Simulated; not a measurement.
**Cost against accuracy in the optics of LiCaF3**

Settings are changed, step by step, from a base run on LiCaF3.

Calculated with an electronic-structure code; DFT, PBE, plane-wave PAW, default files, scalar-relativistic, independent-particle optical response without local fields.

### Step 1. The structure

It takes space group Pm-3m (No. 221, cubic). Conventional cell: a = 3.761 Å, b = 3.761 Å, c = 3.761 Å, α = 90.00°, β = 90.00°, γ = 90.00°. Ca has 12 F at 2.66 Å nearest. Nearest to F lie 2 Li at 1.88 Å and 4 Ca at 2.66 Å. Nearest to Li lie 6 F at 1.88 Å. Farther neighbours and most contacts between anions are not listed.

### Step 2. Spectrum

The spectrum is a sum over vertical transitions between filled and empty bands at the fixed density, so many empty bands are needed.

The input, input.yaml:

```yaml
crystal:
  lattice:
    - [3.761244, 0.0, 0.0]
    - [0.0, 3.761244, 0.0]
    - [0.0, 0.0, 3.761244]
  atoms:
    - { symbol: Ca, position: [0.0, 0.0, 0.0] }
    - { symbol: F, position: [0.5, 0.0, 0.5] }
    - { symbol: F, position: [0.5, 0.5, 0.0] }
    - { symbol: F, position: [0.0, 0.5, 0.5] }
    - { symbol: Li, position: [0.5, 0.5, 0.5] }
kpoints:
  mp_grid: { grid: [6, 6, 6] }
scf:
  occupations: { method: fixed }
hamiltonian:
  xc: pbe
  pseudopotentials: { kind: paw }
output:
  optics:
    e_range: [0, 30]
    de: 0.05
    sigma: 0.1
    nscf_kmesh: { grid: [7, 7, 7] }
    bands: auto
```

On the command line:

```bash
$ dft run input.yaml --threads 2 --pin off --max-ram 5120MiB --backend cpu --events-out ev --progress --plain --runs-dir out
```

Numbers of over 12 decimals in the logs are rounded to 6 here.

The log of the run:

```text
[...]
Crystal: 5 atoms, lattice volume = 53.210 Å³
Basis set: ecut = 420 eV, 1021 PW (Γ)
Bands: 22, of which v1, the nominal top of the filled ones, is band 17 counted from 1 (16 counted from 0)
[...]
Space group: Pm-3m (ITA 221), of the structure as read, at distance tolerance 3.8e-5 Å
k-points: 20 of 216
[...]
preconditioner: auto → Resta (q_TF=auto, 2.532 Å⁻¹)  ε∞=3.8  [insulator: Δε(μ)=6.464 eV  Ē_g=16.626 eV  n_scr=18 (ndim 8)  ℏωp=27.9 eV  f_vac=0.005  ε∞_Penn≈3.8]
[...]
SCF 1 converged in 9 iterations: F = -4455.069929 eV  dr2 = 2.86e-12
[...]
SCF converged after 9 iterations
Free energy (F): -4455.069929 eV
[...]
Fermi energy:    3.987768 eV
[...]
(head of the table of spectra)
# eps_inf(xx yy zz) = 2.493870 2.493870 2.493870
# eps_inf_bands = all
# eps_inf_summed_bands(xx yy zz) = 2.467707 2.467707 2.467707
# eps_inf_completed(xx yy zz) = 2.493870 2.493870 2.493870
# k_sum = mesh_cells
# eps2_relative_error = 0.0005
# eps_inf_relative_error = 0.0038
# f_sum_n_eff(xx yy zz) = 22.664354 22.664354 22.664354 of n_electrons = 34.000000
# f_sum_n_eff_momentum_only(xx yy zz) = 17.646543 17.646543 17.646543
# n_bands = 77
# n_bands_set_by = photon_energy
# valid_up_to_ev = 55.507351
# evaluated_top_ev = 100.350000
# all_electron_strengths = true
# band_completion = completed
# lanczos_steps = 5
# wanted_up_to_ev = 38.587163
# change_inside_cells = 0.0002 (estimated)
```

Run time: 31 s. Hardware: 2 threads of Arm Neoverse V1, shared host; peak memory 0.69 GiB; 60 s of CPU time.

Numbers from this step:

* electronic dielectric constant ε∞, mean over x, y and z (by symmetry where fewer were run): 2.494
* absorption onset, first axis (α over 10⁴ cm⁻¹, or the direct gap if that lies higher): 6.949 eV
* main peak of Im epsilon, first axis: 27.03 eV
* least direct gap on the mesh: 6.600 eV
* bands summed: 77
* spectra valid up to: 55.5074 eV
* program's estimate of the k-sum error in Im epsilon: 0.05 %
* electrons in the f-sum: 22.66

The Im ε, any direction has structure finer than the step of the table below, so its rows give means over 0.5 eV, whole bins alone (the curve runs from 0 to 30 eV). Peaks (eV: height): 8.20: 5.49, 9.05: 3.17, 19.10: 1.89, 27.05: 6.03.

The Im ε, any direction by photon energy; means over each step:

```csv
photon energy (eV),"Im ε, any direction"
6.0,0
6.5,0.00349
7.0,0.127
7.5,1.20
8.0,3.78
8.5,3.29
9.0,2.60
9.5,2.32
10.0,2.54
10.5,1.66
11.0,1.32
11.5,0.601
12.0,0.451
12.5,0.512
13.0,0.566
13.5,0.627
14.0,0.772
14.5,0.890
15.0,0.494
15.5,0.466
16.0,0.576
16.5,0.866
17.0,1.03
17.5,1.37
18.0,1.53
18.5,1.61
19.0,1.77
19.5,1.51
20.0,1.37
20.5,1.49
21.0,1.63
21.5,1.49
22.0,1.39
22.5,0.889
23.0,0.623
23.5,0.467
24.0,0.459
24.5,0.695
25.0,0.789
25.5,1.19
26.0,2.01
26.5,4.63
27.0,5.52
27.5,2.41
28.0,0.815
28.5,0.710
29.0,0.587
29.5,0.456
```

### Step 3. Settings drawn wide

A setting or two is moved away from the usual value to see whether the spectrum cares.

Changes to input.yaml since step 2:

```diff
@@ -12,5 +12,5 @@
 kpoints:
-  mp_grid: { grid: [6, 6, 6] }
+  mp_grid: { grid: [4, 4, 4] }
 scf:
-  occupations: { method: fixed }
+  occupations: { method: tetrahedron }
 hamiltonian:
```

The log of the run:

```text
band count auto-derived: 23 (N_el = 34.0; filled up to band 17; 22 by the electrons, moments and atoms)
[...]
Crystal: 5 atoms, lattice volume = 53.210 Å³
Basis set: ecut = 420 eV, 1021 PW (Γ)
Bands: 23, of which v1, the nominal top of the filled ones, is band 17 counted from 1 (16 counted from 0)
Symmetry: 48 space group operations
[...]
k-points: 10 of 64
[...]
SCF iter   1: F=—  HF=-4455.069511 eV  |F-HF|=—  |Δ(HF+E_count)|=         —  Δρ=1.75e-3  dr2=8.16e-4  ethr=1.77e-3  ⟨swp⟩=8.1  Hψ=1333  notcnv=0
[...]
SCF iter  10: F=-4455.069679 eV  HF=-4455.069679 eV  |F-HF|=0.00e0  |Δ(HF+E_count)|=  6.37e-12  Δρ=9.61e-9  dr2=2.35e-14  ethr=1.00e-12  ⟨swp⟩=3.6  Hψ=572  notcnv=0
SCF 1 converged in 10 iterations: F = -4455.069679 eV  dr2 = 2.35e-14
[...]
NSCF: frozen V_eff on 20 k-points
[...]
output.optics: what the bands over the 77 summed would add to eps1, eps2 and the energy-loss function is held between a lower and an upper bound (5 Lanczos steps). eps1, eps2 and their loss function (loss_summed_bands) are given on every row as the summed bands alone make them. Along an axis, on a row where the two bounds hold the loss function to about 1 % of the greater of itself and 0.5 % of |1/eps|, its cell (loss_completed) is given, with the completed eps1 and eps2 that it is formed of (a cell that is left empty reads nan in the table and null in the record). The two bounds hold it so along every axis on all 601 rows up to 30.000 eV. [rest of the remark cut]
SCF converged after 10 iterations
Stability not checked: this state was not tested for a lower state beside it, because cold or Methfessel-Paxton smearing, or corrected tetrahedra, fill the levels in a way that the test cannot read (fill_not_monotonic; see scf.lower_state_search)
Free energy (F): -4455.069679 eV
[...]
Internal energy: -4455.069679 eV  (E = F + TS)
E sigma→0 (E₀):  -4455.069679 eV
Fermi energy:    3.987778 eV
[...]
--- Band table (eV; the first three rows and the last of 10) ---
  k-point 0: bands = [... 13 lower, 3.1733, 3.8750, 3.8750, 3.8750, 10.4753, 10.4753, 10.8567, 12.0596, ... 2 higher]
  k-point 1: bands = [... 13 lower, 2.9996, 3.3805, 3.7238, 3.7238, 11.0092, 11.0347, 12.0575, 12.1293, ... 2 higher]
  k-point 2: bands = [... 13 lower, 2.8102, 2.8107, 3.5719, 3.5719, 11.5303, 11.6344, 12.2013, 12.7971, ... 2 higher]
  k-point 9: bands = [... 13 lower, 3.8648, 3.9878, 3.9878, 3.9878, 11.4583, 11.4583, 11.4583, 12.8418, ... 2 higher]
```

The job ended after 30 s (2 threads; peak memory 0.69 GiB).

The run finished with changed settings (scf.occupations.method = "tetrahedron" and kpoints.mp_grid.grid = [4, 4, 4]); it serves as a test.

ε∞ stays at 2.49, the least direct gap stays at 6.60 eV, the onset stays at 6.95 eV and the main peak stays at 27.0 eV, at about the same cost.

The Im ε, sound run = this run has structure finer than the step of the table below, so its rows give means over 1 eV, whole bins alone (the curve runs from 0 to 30 eV). Peaks (eV: height): 8.2: 5.49, 9.1: 3.17, 19.1: 1.89, 27.1: 6.03.

The runs together. Im ε, sound run = this run against photon energy; means over each step:

```csv
photon energy (eV),"Im ε, sound run = this run"
6,1.9e-5
7,0.234
8,3.31
9,2.55
10,2.26
11,1.23
12,0.473
13,0.566
14,0.782
15,0.574
16,0.608
17,1.05
18,1.53
19,1.70
20,1.40
21,1.60
22,1.31
23,0.614
24,0.504
25,0.848
26,2.38
27,4.90
28,0.922
29,0.578
```

### Step 4. Settings drawn wide

The geometry of step 2 again, with the threshold changed.

Changes to input.yaml since step 3:

```diff
@@ -12,5 +12,6 @@
 kpoints:
-  mp_grid: { grid: [4, 4, 4] }
+  mp_grid: { grid: [6, 6, 6] }
 scf:
-  occupations: { method: tetrahedron }
+  occupations: { method: fixed }
+  convergence: { dr2_threshold: 1.0e-11 }
 hamiltonian:
```

The log of the run:

```text
[...]
Crystal: 5 atoms, lattice volume = 53.210 Å³
Basis set: ecut = 420 eV, 1021 PW (Γ)
Bands: 22, of which v1, the nominal top of the filled ones, is band 17 counted from 1 (16 counted from 0)
[...]
k-points: 20 of 216
[...]
SCF 1 converged in 9 iterations: F = -4455.069929 eV  dr2 = 2.86e-12
[...]
SCF converged after 9 iterations
Free energy (F): -4455.069929 eV
[...]
Fermi energy:    3.987768 eV
[...]
(head of the table of spectra)
# eps_inf(xx yy zz) = 2.493870 2.493870 2.493870
# eps_inf_bands = all
# eps_inf_summed_bands(xx yy zz) = 2.467707 2.467707 2.467707
# eps_inf_completed(xx yy zz) = 2.493870 2.493870 2.493870
# k_sum = mesh_cells
# eps2_relative_error = 0.0005
# eps_inf_relative_error = 0.0038
# f_sum_n_eff(xx yy zz) = 22.664354 22.664354 22.664354 of n_electrons = 34.000000
# f_sum_n_eff_momentum_only(xx yy zz) = 17.646543 17.646543 17.646543
# n_bands = 77
# n_bands_set_by = photon_energy
# valid_up_to_ev = 55.507351
# evaluated_top_ev = 100.350000
# all_electron_strengths = true
# band_completion = completed
# lanczos_steps = 5
# wanted_up_to_ev = 38.587163
# change_inside_cells = 0.0002 (estimated)
```

Run time: 30 s. Hardware: 2 threads; peak memory 0.7 GiB.

The Im ε has structure finer than the step of the table below, so its rows give means over 1 eV, whole bins alone (the curve runs from 0 to 30 eV). Peaks (eV: height): base run 8.2: 5.49, 9.1: 3.17, 19.1: 1.89, 27.1: 6.03; settings drawn wide 8.2: 5.49, 9.1: 3.17, 19.1: 1.89, 27.1: 6.03.

The runs together. Im ε against photon energy; means over each step:

```csv
photon energy (eV),base run,settings drawn wide
6,1.9e-5,1.9e-5
7,0.234,0.234
8,3.31,3.31
9,2.55,2.55
10,2.26,2.26
11,1.23,1.23
12,0.473,0.473
13,0.566,0.566
14,0.782,0.782
15,0.574,0.574
16,0.608,0.608
17,1.05,1.05
18,1.53,1.53
19,1.70,1.70
20,1.40,1.40
21,1.60,1.60
22,1.31,1.31
23,0.614,0.614
24,0.504,0.504
25,0.848,0.848
26,2.38,2.38
27,4.90,4.90
28,0.922,0.922
29,0.578,0.578
```

ε∞ stays at 2.49, the least direct gap stays at 6.60 eV, the onset stays at 6.95 eV and the main peak stays at 27.0 eV, at about the same cost.

### Step 5. What came out

```
electronic dielectric constant ε∞, mean over x, y and z (by symmetry where fewer were run) (independent particles) : 2.49
absorption onset, first axis (α over 10⁴ cm⁻¹, or the direct gap if that lies higher)                              : 6.95 eV
main peak of Im epsilon, first axis                                                                                : 27.0 eV
```

ε∞ changes by under 1 % in “settings drawn wide”. The absorption coefficient passes 10⁴ cm⁻¹ at 6.95 eV, in the ultraviolet, so the visible is passed. Excitons and phonon-assisted transitions are missing, and so are local fields; PBE gaps are as a rule too small, which pulls the onset down and ε∞ up. In the base run ε includes the program's bounded estimate of what the bands above those summed add.

[Logs are printed without paths, hosts, clocks, repeated set-up lines and the standing remarks that a program may print on its own settings, such as how far it seeks lower states.]

[Hosts, paths, dates, database ids (printed as entryN), source tags and the programs' standing remarks are cut or masked in the printed files.]
